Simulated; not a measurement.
Below: the vibrational modes at Γ of ZnSe (Stilleite, F-43m), space group F-43m.

Computed with an electronic-structure code: DFT PBE, scalar-relativistic, plane waves, PAW. Settings: cutoff 420 eV, 8×8×8 k-mesh, fixed occupations.

Without the LO-TO term. Patterns of degenerate modes are one choice out of their space. Modes at Γ, with each element's share of the kinetic energy:

```csv
mode,frequency (cm⁻¹),symmetry,Zn %,Se %
1,0.0,acoustic,45,55
2,0.0,acoustic,45,55
3,0.0,acoustic,45,55
4,194.6,T2,55,45
5,194.6,T2,55,45
6,194.6,T2,55,45
```

Displacements in mode 4 (194.6 cm⁻¹), the largest set to 1:
```
Zn1  0.00  1.00  0.21
Se2  0.00 -0.83 -0.17
```

Q: Read off the main features.

The highest mode in this list at Γ, 194.6 cm⁻¹, has its largest share on Zn (55 % of the kinetic energy). 2 atoms give 6 modes, of which three are translations at zero and 3 are optical. In the optical mode the centre of mass rests, so Zn takes the share M(Se)/(M(Zn) + M(Se)) = 55 % of the kinetic energy.

The run (DFPT phonons, PBE, ZnSe, 2 atoms, k-mesh 8×8×8, cutoff 420 eV) took 3.8 s on 4 threads of Arm Neoverse V2, shared host.

[Logs are printed without paths, hosts, clocks, repeated set-up lines and the standing remarks that a program may print on its own settings, such as how far it seeks lower states.]

[Hosts, paths, dates, database ids (printed as entryN), source tags and the programs' standing remarks are cut or masked in the printed files.]
